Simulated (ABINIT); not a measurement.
NbInO4 (P2/c), treated twice.

The structure is monoclinic, space group P2/c (No. 13). Conventional cell: a = 4.835 Å, b = 5.771 Å, c = 5.144 Å, α = 90.00°, β = 91.13°, γ = 90.00°. Nearest to Nb lie 6 O at 1.88 to 2.15 Å. Nearest to In lie 6 O at 2.10 to 2.23 Å. O has 1 Nb at 1.88 Å and 2 In at 2.15 to 2.23 Å nearest. Nearest to O lie 2 Nb at 1.98 to 2.15 Å and 1 In at 2.10 Å. Farther neighbours and most contacts between anions are not listed.

```xyz
12
Lattice="4.8355 0.0000 0.0000 0.0000 5.7709 0.0000 -0.1014 0.0000 5.1430" Properties=species:S:1:pos:R:3 pbc="T T T"
Nb   -0.0254    1.0266    1.2857
Nb   -0.0761    4.7443    3.8572
In    2.3924    3.9386    1.2857
In    2.3417    1.8323    3.8572
O     1.1658    3.5664    4.6338
O     3.5175    3.5664    3.0807
O     3.5682    2.2045    0.5092
O     1.2166    2.2045    2.0623
O     1.0049    5.1823    2.2526
O     3.7799    5.1823    0.3189
O     3.7292    0.5886    2.8904
O     0.9541    0.5886    4.8241
```

The cell and positions come from the Crystallography Open Database and are kept as given unless a step says otherwise.

The first (ABINIT, G0W0 on LDA, norm-conserving files, 2×2×2 mesh, 190 bands, screening to 106.1 eV, Godby-Needs plasmon pole) moved the gap on the mesh from 3.32 eV to 5.10 eV.

Question: What gap does the second give (ABINIT, evGW0 on LDA, norm-conserving files, 2×2×2 mesh, 190 bands, screening to 106.1 eV, Godby-Needs plasmon pole, carried to self-consistency)?

5.29 eV, that is +0.19 eV from the first. Updating the levels in G widens the gap a little.

A denser mesh or path gives a starting gap of 3.25 eV: the GW mesh misses a band edge, so its gaps are not the fundamental one.

The 2×2×2 mesh is coarse for this cell, which bears on the long-range parts of exchange and screening.

Measured cost of this study's runs, whether or not they are used above (ABINIT, LDA, NbInO4, 12 atoms, cutoff 42 Ha), on shared hosts:

| run | k-mesh | bands | screening cutoff | frequencies | hardware | runs | wall time |
| --- | --- | --- | --- | --- | --- | --- | --- |
| SCF | 4×4×4 | – | – | – | 16 MPI ranks of Arm Neoverse N1 | 1 | 4.6 min |
| states at fixed density | 2×2×2 | 208 | – | – | 8 MPI ranks × 2 threads of Arm Neoverse N1 | 1 | 3.4 min |
| screening | 2×2×2 | 190 | 3.9 Ha | plasmon pole | 16 MPI ranks of Arm Neoverse N1 | 1 | 4.9 min |
| G0W0 self-energy | 2×2×2 | 190 | 3.9 Ha | plasmon pole | 16 MPI ranks of Arm Neoverse N1 | 1 | 30 s |
| evGW0 self-energy, one cycle | 2×2×2 | 190 | 3.9 Ha | plasmon pole | 16 MPI ranks of Arm Neoverse N1 | 3 | 7.8 to 7.9 min each |

Each time is that of one step. Some steps read the files of earlier runs, which need not all be listed here.

[Paths, hosts, dates, memory and timing lines, banners, echoed tables and standing remarks are left out of the program output.]

[Logs are printed without paths, hosts, clocks, repeated set-up lines and the standing remarks that a program may print on its own settings, such as how far it seeks lower states.]

[Runs of the session that timed out or met a known fault of the program may be left out.]

[Hosts, paths, dates, database ids (printed as entryN), source tags and the programs' standing remarks are cut or masked in the printed files.]

[G0W0 gaps are taken among the corrected bands and points alone; a level outside them can change the order at an edge.]

[Where the unnamed code stands beside ABINIT at settings called matched, ABINIT's density can come from a denser mesh and the files from another edition; pairs whose starting gaps differed by over 0.03 eV were left out, so agreement reads better than it is.]
